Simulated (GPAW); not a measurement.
## O K ELNES/XANES of LiTiO2 (R3m) from DFT

Wanted: the O K-edge spectrum of LiTiO2 (R3m), site by site, with its photon-energy scale.

Calculated with GPAW 26.7.0; X-ray absorption from dipole matrix elements to empty bands, plane-wave PAW LDA.

This is a report of a sequence of runs, with most program output left out.

### Step 1. The structure

The structure is trigonal, space group R3m (No. 160). The conventional cell has a = 2.917 Å, b = 2.917 Å, c = 15.678 Å, α = 90.00°, β = 90.00°, γ = 120.00°. Ti has 6 O at 2.06 to 2.07 Å nearest. Nearest to O lie 3 Ti at 2.07 Å and 3 Li at 2.13 Å. Nearest to O lie 3 Ti at 2.06 Å and 3 Li at 2.28 Å. Li has 6 O at 2.13 to 2.28 Å nearest. Farther neighbours and most contacts between anions are not listed.

Structure file:

```cif
data_structure
_symmetry_space_group_name_H-M 'R3m:H'
_symmetry_Int_Tables_number 160
_cell_length_a 2.9174
_cell_length_b 2.9174
_cell_length_c 15.6783
_cell_angle_alpha 90.000
_cell_angle_beta 90.000
_cell_angle_gamma 120.000
_cell_volume 115.57
loop_
_atom_site_label
_atom_site_type_symbol
_atom_site_symmetry_multiplicity
_atom_site_Wyckoff_symbol
_atom_site_fract_x
_atom_site_fract_y
_atom_site_fract_z
_atom_site_occupancy
Ti1 Ti 3 a 0.66667 0.33333 0.33208 1
O1 O 3 a 0.33333 0.66667 0.25522 1
O2 O 3 a 0.33333 0.66667 0.07402 1
Li1 Li 3 a 0.00000 0.00000 0.17202 1
```

### Step 2. Ground state of the crystal

A plain self-consistent run shows whether there is a gap, which decides the set-up of the core-hole run.

File scf.py:

```python
import numpy as np
from ase import Atoms
from ase.parallel import parprint, paropen
from gpaw import GPAW, PW, FermiDirac, Mixer, MixerDif, setup_paths
from gpaw.test import gen
setup_paths.insert(0, '.')
gen('O', name='nch1s', xcname='LDA', corehole=(1, 0, 0), write_xml=True)
from gpaw.mpi import world
world.barrier()

atoms = Atoms('TiO2Li',
    cell=[[1.45871281, 0.84218824, 5.22609084],
     [-1.45871281, 0.84218824, 5.22609084],
     [0, -1.68437647, 5.22609084]],
    scaled_positions=[[0.001256, 0.001256, 0.001256],
     [0.411449, 0.411449, 0.411449],
     [0.592647, 0.592647, 0.592647],
     [0.827982, 0.827982, 0.827982]],
    pbc=True)
atoms.calc = calc = GPAW(legacy_gpaw=True, mode=PW(500), xc='LDA', setups={1: 'nch1s'},
    kpts={'size': (10, 10, 10), 'gamma': True}, occupations=FermiDirac(0.05),
    charge=0, mixer=Mixer(0.1, 5, 50), maxiter=150,
    convergence={'density': 0.0001}, txt='scf.txt')
energy = atoms.get_potential_energy() + calc.get_reference_energy()
ef = calc.get_fermi_level()
out = dict(energy=energy, fermi=ef, forces=atoms.get_forces().tolist())
parprint(f'all-electron energy {energy:.4f} eV, Fermi level {ef:.4f} eV')
ev = np.array([[calc.get_eigenvalues(k, s) for k in range(len(calc.get_ibz_k_points()))] for s in range(calc.get_number_of_spins())])
out['homo'], out['lumo'], out['counts'] = ev[ev < ef].max(), ev[ev > ef].min(), sorted(set((ev < ef).sum((0, 2)).tolist()))
out['filled'] = (ev[:, 0] < ef).sum(1).tolist()
import json
with paropen('out.json', 'w') as f:
    json.dump(out, f)
```

The run is started by

```sh
> OMP_NUM_THREADS=1 mpirun -n 4 gpaw python scf.py
```

It took 65 s on 4 MPI ranks of Arm Neoverse V2, shared host; peak memory 0.26 GiB; 4.4 min of CPU time.

The mesh shows no gap, so the system is treated as a metal and the core electron is put at the Fermi level (neutral cell).

### Step 3. Spectrum without a core hole, O atom 2

This cheap baseline ignores the attraction of the hole: it shows the absorber's empty states as they are in the ground state. The data set with a hole of occupation 0 only carries the core orbital.

The absorber has 3 Ti at 2.07 Å and 3 Li at 2.13 Å (octahedral, site symmetry 3m).

File xas.py:

```python
import numpy as np
from ase import Atoms
from ase.parallel import parprint, paropen
from gpaw import GPAW, PW, FermiDirac, Mixer, MixerDif, setup_paths
from gpaw.test import gen
setup_paths.insert(0, '.')
gen('O', name='nch1s', xcname='LDA', corehole=(1, 0, 0), write_xml=True)
from gpaw.mpi import world
world.barrier()

atoms = Atoms('TiO2Li',
    cell=[[1.45871281, 0.84218824, 5.22609084],
     [-1.45871281, 0.84218824, 5.22609084],
     [0, -1.68437647, 5.22609084]],
    scaled_positions=[[0.001256, 0.001256, 0.001256],
     [0.411449, 0.411449, 0.411449],
     [0.592647, 0.592647, 0.592647],
     [0.827982, 0.827982, 0.827982]],
    pbc=True)
atoms.calc = calc = GPAW(legacy_gpaw=True, mode=PW(500), xc='LDA', setups={1: 'nch1s'},
    kpts={'size': (13, 13, 13), 'gamma': True}, occupations=FermiDirac(0.1),
    charge=0, mixer=Mixer(0.1, 5, 50), maxiter=150,
    convergence={'density': 0.0001}, txt='scf.txt')
energy = atoms.get_potential_energy() + calc.get_reference_energy()
ef = calc.get_fermi_level()
out = dict(energy=energy, fermi=ef, forces=atoms.get_forces().tolist())
parprint(f'all-electron energy {energy:.4f} eV, Fermi level {ef:.4f} eV')
ev = np.array([[calc.get_eigenvalues(k, s) for k in range(len(calc.get_ibz_k_points()))] for s in range(calc.get_number_of_spins())])
out['homo'], out['lumo'], out['counts'] = ev[ev < ef].max(), ev[ev > ef].min(), sorted(set((ev < ef).sum((0, 2)).tolist()))
out['filled'] = (ev[:, 0] < ef).sum(1).tolist()

from ase.units import Ha
from gpaw.xas import dipole_matrix_elements
nb = int(calc.get_number_of_electrons() / 2) + 31
top = nb
nscf = calc.fixed_density(kpts={'size': (8, 8, 8), 'gamma': True},
    convergence={'eigenstates': 1.0}, txt='nscf.txt')
nscf.diagonalize_full_hamiltonian(nbands=nb)
cell = atoms.cell.array
ops = [cell.T @ U.T @ np.linalg.inv(cell.T) for U in nscf.wfs.kd.symmetry.op_scc]
E = np.arange(-25, 34, 0.1)
fwhm = np.interp(E, [4, 25], [0.9, 3.5])
Y, X, zero, highest = 0, 0, 1e9, 1e9
for spin in range(nscf.get_number_of_spins()):
    wfs = nscf.wfs
    A = dipole_matrix_elements(wfs.setups[1])
    eps = np.zeros((wfs.kd.nibzkpts, nb))
    d = np.zeros((3, A.shape[1], wfs.kd.nibzkpts, nb), complex)
    for kpt in wfs.kpt_u:
        if kpt.s == spin and 1 in kpt.P_ani:
            eps[kpt.k] = kpt.eps_n * Ha
            d[:, :, kpt.k] = (kpt.weight * wfs.nspins / 2) ** 0.5 * np.inner(A, kpt.P_ani[1])
    world.sum(eps)
    world.sum(d)
    T = np.einsum('amkn,bmkn->abkn', d, d.conj()).real
    T = sum(np.einsum('ai,ijkn,bj->abkn', R, T, R) for R in ops) / len(ops)
    empty = eps > ef
    zero, highest = min(zero, eps[empty].min()), min(highest, eps[:, top - 1].min())
    lines = [(eps, T, empty)] if spin == 0 else lines + [(eps, T, empty)]
for eps, T, empty in lines:
    f = np.einsum('aakn->akn', T).reshape(3, -1)
    x = eps.ravel() - zero
    w = np.interp(x, E, fwhm) / 2.35482
    g = np.exp(-0.5 * ((E[:, None] - x) / w) ** 2) / (w * (2 * np.pi) ** 0.5)
    Y = Y + (f * empty.ravel()) @ g.T
    X = X + (f * ~empty.ravel()) @ g.T
out.update(E=E.round(2).tolist(), xas=Y.tolist(), xes=X.tolist(), zero=zero, valid=highest - zero, nk=len(eps), nb=nb)
for i in range(0, len(E), 10):
    parprint(f'{E[i]:7.2f}', *(f'{v:10.3e}' for v in Y[:, i]))
import json
with paropen('out.json', 'w') as f:
    json.dump(out, f)
```

The run is started by

```sh
> OMP_NUM_THREADS=1 mpirun -n 4 gpaw python xas.py
```

The job ended after 4.4 min (4 MPI ranks; peak memory 0.46 GiB; 17 min of CPU time).

The O K spectrum, O atom 2, no core hole (energy from the lowest empty level; intensity scaled to a mean of 1 over the first 20 eV; polarised curves are means over the symmetry-equivalent atoms):

| E (eV) | isotropic | ε ⊥ c | ε ∥ c |
| --- | --- | --- | --- |
| -2.0 | 0.00 | 0.00 | 0.00 |
| -1.0 | 0.00 | 0.00 | 0.01 |
| 0.0 | 0.49 | 0.45 | 0.56 |
| 1.0 | 1.19 | 1.03 | 1.51 |
| 2.0 | 0.76 | 0.94 | 0.38 |
| 3.0 | 2.01 | 2.33 | 1.36 |
| 4.0 | 0.73 | 0.63 | 0.93 |
| 5.0 | 0.75 | 0.73 | 0.80 |
| 6.0 | 1.22 | 1.18 | 1.29 |
| 7.0 | 0.60 | 0.61 | 0.57 |
| 8.0 | 1.12 | 1.21 | 0.93 |
| 9.0 | 0.96 | 0.89 | 1.09 |
| 10.0 | 1.00 | 0.96 | 1.08 |
| 11.0 | 1.58 | 1.52 | 1.72 |
| 12.0 | 2.26 | 2.17 | 2.43 |
| 13.0 | 2.05 | 2.15 | 1.84 |
| 14.0 | 1.21 | 1.21 | 1.20 |
| 15.0 | 0.49 | 0.41 | 0.65 |
| 16.0 | 0.26 | 0.22 | 0.34 |
| 17.0 | 0.32 | 0.33 | 0.30 |
| 18.0 | 0.43 | 0.47 | 0.36 |
| 19.0 | 0.43 | 0.46 | 0.36 |
| 20.0 | 0.38 | 0.41 | 0.30 |
| 21.0 | 0.38 | 0.43 | 0.28 |
| 22.0 | 0.42 | 0.46 | 0.32 |
| 23.0 | 0.44 | 0.46 | 0.41 |
| 24.0 | 0.44 | 0.41 | 0.50 |
| 25.0 | 0.43 | 0.36 | 0.58 |
| 26.0 | 0.42 | 0.32 | 0.62 |
| 27.0 | 0.43 | 0.33 | 0.62 |
| 28.0 | 0.49 | 0.42 | 0.63 |
| 29.0 | 0.65 | 0.63 | 0.70 |
| 30.0 | 0.92 | 0.97 | 0.82 |
| 31.0 | 1.21 | 1.36 | 0.93 |
| 32.0 | 1.42 | 1.62 | 1.01 |

Main maxima below 24 eV (height): 0.8 eV (1.20), 3.2 eV (2.26), 5.7 eV (1.38), 8.2 eV (1.13), 12.2 eV (2.28) and 18.4 eV (0.45). A K edge sees empty p states; the first features are O p mixed into the empty d states of the Ti neighbours, and the broad ones above probably into the cations' higher empty bands.

The same matrix elements for filled bands give the O K emission of O atom 2 (ground-state approximation; energy from the lowest empty level, largest value 1):

| E (eV) | emission |
| --- | --- |
| -24.00 | 0.00 |
| -23.25 | 0.00 |
| -22.50 | 0.00 |
| -21.75 | 0.00 |
| -21.00 | 0.00 |
| -20.25 | 0.00 |
| -19.50 | 0.00 |
| -18.75 | 0.00 |
| -18.00 | 0.00 |
| -17.25 | 0.00 |
| -16.50 | 0.00 |
| -15.75 | 0.00 |
| -15.00 | 0.00 |
| -14.25 | 0.00 |
| -13.50 | 0.00 |
| -12.75 | 0.00 |
| -12.00 | 0.00 |
| -11.25 | 0.00 |
| -10.50 | 0.00 |
| -9.75 | 0.00 |
| -9.00 | 0.00 |
| -8.25 | 0.03 |
| -7.50 | 0.32 |
| -6.75 | 0.72 |
| -6.00 | 0.87 |
| -5.25 | 0.96 |
| -4.50 | 0.82 |
| -3.75 | 0.43 |
| -3.00 | 0.04 |
| -2.25 | 0.00 |
| -1.50 | 0.00 |
| -0.75 | 0.04 |
| 0.00 | 0.05 |
| 0.75 | 0.00 |
| 1.50 | 0.00 |
| 2.25 | 0.00 |
| 3.00 | 0.00 |

Emission maxima: -5.4 eV (1.00) and -0.4 eV (0.06).

### Step 4. Spectrum without a core hole, O atom 3

Without a hole the spectrum is the empty density of states of the right symmetry on the absorber, weighted by matrix elements. It needs only the small cell and serves as the baseline. The data set with a hole of occupation 0 only carries the core orbital.

The absorber has 3 Ti at 2.06 Å and 3 Li at 2.28 Å (distorted trigonal prismatic, site symmetry 3m).

Changes to xas.py since step 3:

```diff
@@ -19,3 +19,3 @@
     pbc=True)
-atoms.calc = calc = GPAW(legacy_gpaw=True, mode=PW(500), xc='LDA', setups={1: 'nch1s'},
+atoms.calc = calc = GPAW(legacy_gpaw=True, mode=PW(500), xc='LDA', setups={2: 'nch1s'},
     kpts={'size': (13, 13, 13), 'gamma': True}, occupations=FermiDirac(0.1),
@@ -45,3 +45,3 @@
     wfs = nscf.wfs
-    A = dipole_matrix_elements(wfs.setups[1])
+    A = dipole_matrix_elements(wfs.setups[2])
     eps = np.zeros((wfs.kd.nibzkpts, nb))
@@ -49,5 +49,5 @@
     for kpt in wfs.kpt_u:
-        if kpt.s == spin and 1 in kpt.P_ani:
+        if kpt.s == spin and 2 in kpt.P_ani:
             eps[kpt.k] = kpt.eps_n * Ha
-            d[:, :, kpt.k] = (kpt.weight * wfs.nspins / 2) ** 0.5 * np.inner(A, kpt.P_ani[1])
+            d[:, :, kpt.k] = (kpt.weight * wfs.nspins / 2) ** 0.5 * np.inner(A, kpt.P_ani[2])
     world.sum(eps)
```

Run time: 3.9 min. Hardware: 4 MPI ranks; peak memory 0.46 GiB.

The O K spectrum, O atom 3, no core hole (energy from the lowest empty level; intensity scaled to a mean of 1 over the first 20 eV; polarised curves are means over the symmetry-equivalent atoms):

| E (eV) | isotropic | ε ⊥ c | ε ∥ c |
| --- | --- | --- | --- |
| -2.00 | 0.00 | 0.00 | 0.00 |
| -1.25 | 0.00 | 0.00 | 0.00 |
| -0.50 | 0.08 | 0.07 | 0.09 |
| 0.25 | 0.81 | 0.69 | 1.04 |
| 1.00 | 1.17 | 0.94 | 1.63 |
| 1.75 | 0.91 | 1.04 | 0.65 |
| 2.50 | 0.89 | 1.13 | 0.39 |
| 3.25 | 2.52 | 2.91 | 1.75 |
| 4.00 | 0.87 | 0.75 | 1.11 |
| 4.75 | 0.65 | 0.67 | 0.62 |
| 5.50 | 1.64 | 1.54 | 1.85 |
| 6.25 | 1.12 | 0.95 | 1.45 |
| 7.00 | 0.55 | 0.47 | 0.71 |
| 7.75 | 0.72 | 0.68 | 0.79 |
| 8.50 | 0.79 | 0.73 | 0.91 |
| 9.25 | 1.20 | 1.20 | 1.22 |
| 10.00 | 1.74 | 1.91 | 1.40 |
| 10.75 | 1.69 | 1.85 | 1.36 |
| 11.50 | 1.70 | 1.70 | 1.70 |
| 12.25 | 1.72 | 1.60 | 1.96 |
| 13.00 | 1.50 | 1.33 | 1.83 |
| 13.75 | 1.14 | 1.00 | 1.42 |
| 14.50 | 0.74 | 0.67 | 0.90 |
| 15.25 | 0.46 | 0.44 | 0.49 |
| 16.00 | 0.31 | 0.33 | 0.27 |
| 16.75 | 0.30 | 0.35 | 0.18 |
| 17.50 | 0.36 | 0.45 | 0.19 |
| 18.25 | 0.42 | 0.51 | 0.24 |
| 19.00 | 0.43 | 0.50 | 0.29 |
| 19.75 | 0.42 | 0.47 | 0.32 |
| 20.50 | 0.42 | 0.46 | 0.33 |
| 21.25 | 0.44 | 0.48 | 0.35 |
| 22.00 | 0.48 | 0.52 | 0.40 |
| 22.75 | 0.52 | 0.54 | 0.47 |
| 23.50 | 0.53 | 0.53 | 0.55 |
| 24.25 | 0.52 | 0.48 | 0.59 |
| 25.00 | 0.49 | 0.43 | 0.60 |
| 25.75 | 0.46 | 0.40 | 0.59 |
| 26.50 | 0.45 | 0.38 | 0.57 |
| 27.25 | 0.45 | 0.39 | 0.57 |
| 28.00 | 0.50 | 0.44 | 0.62 |
| 28.75 | 0.60 | 0.54 | 0.71 |
| 29.50 | 0.74 | 0.70 | 0.83 |
| 30.25 | 0.93 | 0.92 | 0.94 |
| 31.00 | 1.12 | 1.18 | 1.01 |
| 31.75 | 1.31 | 1.44 | 1.05 |

Main maxima below 24 eV (height): 0.8 eV (1.19), 3.3 eV (2.54), 5.7 eV (1.71), 10.2 eV (1.77), 12.0 eV (1.74) and 23.5 eV (0.53). 

The same matrix elements for filled bands give the O K emission of O atom 3 (ground-state approximation; energy from the lowest empty level, largest value 1):

| E (eV) | emission |
| --- | --- |
| -24.00 | 0.00 |
| -23.25 | 0.00 |
| -22.50 | 0.00 |
| -21.75 | 0.00 |
| -21.00 | 0.00 |
| -20.25 | 0.00 |
| -19.50 | 0.00 |
| -18.75 | 0.00 |
| -18.00 | 0.00 |
| -17.25 | 0.00 |
| -16.50 | 0.00 |
| -15.75 | 0.00 |
| -15.00 | 0.00 |
| -14.25 | 0.00 |
| -13.50 | 0.00 |
| -12.75 | 0.00 |
| -12.00 | 0.00 |
| -11.25 | 0.00 |
| -10.50 | 0.00 |
| -9.75 | 0.00 |
| -9.00 | 0.00 |
| -8.25 | 0.02 |
| -7.50 | 0.20 |
| -6.75 | 0.55 |
| -6.00 | 0.71 |
| -5.25 | 0.88 |
| -4.50 | 0.99 |
| -3.75 | 0.49 |
| -3.00 | 0.05 |
| -2.25 | 0.00 |
| -1.50 | 0.00 |
| -0.75 | 0.04 |
| 0.00 | 0.05 |
| 0.75 | 0.00 |
| 1.50 | 0.00 |
| 2.25 | 0.00 |
| 3.00 | 0.00 |

Emission maxima: -4.6 eV (1.00).

### Step 5. Reference energy of the supercell

The photon energy needs a difference of total energies, so the cell and mesh of the coming hole run are first run without a hole.

File scf.py:

```python
import numpy as np
from ase import Atoms
from ase.parallel import parprint, paropen
from gpaw import GPAW, PW, FermiDirac, Mixer, MixerDif, setup_paths
from gpaw.test import gen
setup_paths.insert(0, '.')
gen('O', name='nch1s', xcname='LDA', corehole=(1, 0, 0), write_xml=True)
from gpaw.mpi import world
world.barrier()

atoms = Atoms('Ti7O14Li7',
    cell=[[4.37613844, -0.84218824, -5.22609084],
     [-2.91742563, -3.36875294, -5.22609084],
     [-1.45871281, 4.21094118, -5.22609084]],
    scaled_positions=[[0.998744, 0.998744, 0.998744],
     [0.14160114, 0.57017257, 0.28445829],
     [0.57017257, 0.28445829, 0.14160114],
     [0.28445829, 0.14160114, 0.57017257],
     [0.71302971, 0.85588686, 0.42731543],
     [0.42731543, 0.71302971, 0.85588686],
     [0.85588686, 0.42731543, 0.71302971],
     [0.588551, 0.588551, 0.588551],
     [0.73140814, 0.15997957, 0.87426529],
     [0.15997957, 0.87426529, 0.73140814],
     [0.87426529, 0.73140814, 0.15997957],
     [0.30283671, 0.44569386, 0.01712243],
     [0.01712243, 0.30283671, 0.44569386],
     [0.44569386, 0.01712243, 0.30283671],
     [0.407353, 0.407353, 0.407353],
     [0.55021014, 0.97878157, 0.69306729],
     [0.97878157, 0.69306729, 0.55021014],
     [0.69306729, 0.55021014, 0.97878157],
     [0.12163871, 0.26449586, 0.83592443],
     [0.83592443, 0.12163871, 0.26449586],
     [0.26449586, 0.83592443, 0.12163871],
     [0.172018, 0.172018, 0.172018],
     [0.31487514, 0.74344657, 0.45773229],
     [0.74344657, 0.45773229, 0.31487514],
     [0.45773229, 0.31487514, 0.74344657],
     [0.88630371, 0.02916086, 0.60058943],
     [0.60058943, 0.88630371, 0.02916086],
     [0.02916086, 0.60058943, 0.88630371]],
    pbc=True)
atoms.calc = calc = GPAW(legacy_gpaw=True, mode=PW(500), xc='LDA', setups={7: 'nch1s'},
    kpts={'size': (3, 3, 3), 'gamma': True}, occupations=FermiDirac(0.1),
    charge=0, mixer=Mixer(0.1, 5, 50), maxiter=150,
    convergence={'density': 0.0001}, txt='scf.txt')
energy = atoms.get_potential_energy() + calc.get_reference_energy()
ef = calc.get_fermi_level()
out = dict(energy=energy, fermi=ef, forces=atoms.get_forces().tolist())
parprint(f'all-electron energy {energy:.4f} eV, Fermi level {ef:.4f} eV')
ev = np.array([[calc.get_eigenvalues(k, s) for k in range(len(calc.get_ibz_k_points()))] for s in range(calc.get_number_of_spins())])
out['homo'], out['lumo'], out['counts'] = ev[ev < ef].max(), ev[ev > ef].min(), sorted(set((ev < ef).sum((0, 2)).tolist()))
out['filled'] = (ev[:, 0] < ef).sum(1).tolist()
import json
with paropen('out.json', 'w') as f:
    json.dump(out, f)
```

The run is started by

```sh
> OMP_NUM_THREADS=1 mpirun -n 4 gpaw python scf.py
```

Run time: 2 min. Hardware: 4 MPI ranks; peak memory 0.47 GiB; 8 min of CPU time.

Reference energy: -192223.842 eV with the cores included.

[end of part 1 of 3]

[Logs are printed without paths, hosts, clocks, repeated set-up lines and the standing remarks that a program may print on its own settings, such as how far it seeks lower states.]

[Hosts, paths, dates, database ids (printed as entryN), source tags and the programs' standing remarks are cut or masked in the printed files.]

[Lists of maxima count a maximum above −3 eV only where it reaches 4 % of the highest in the window and stands out from its surroundings by 2 % of it (1.5 % where it reaches 55 %); shoulders and weaker maxima are passed over, and of the rest the first, up to two pre-edge ones and the few strongest are named.]
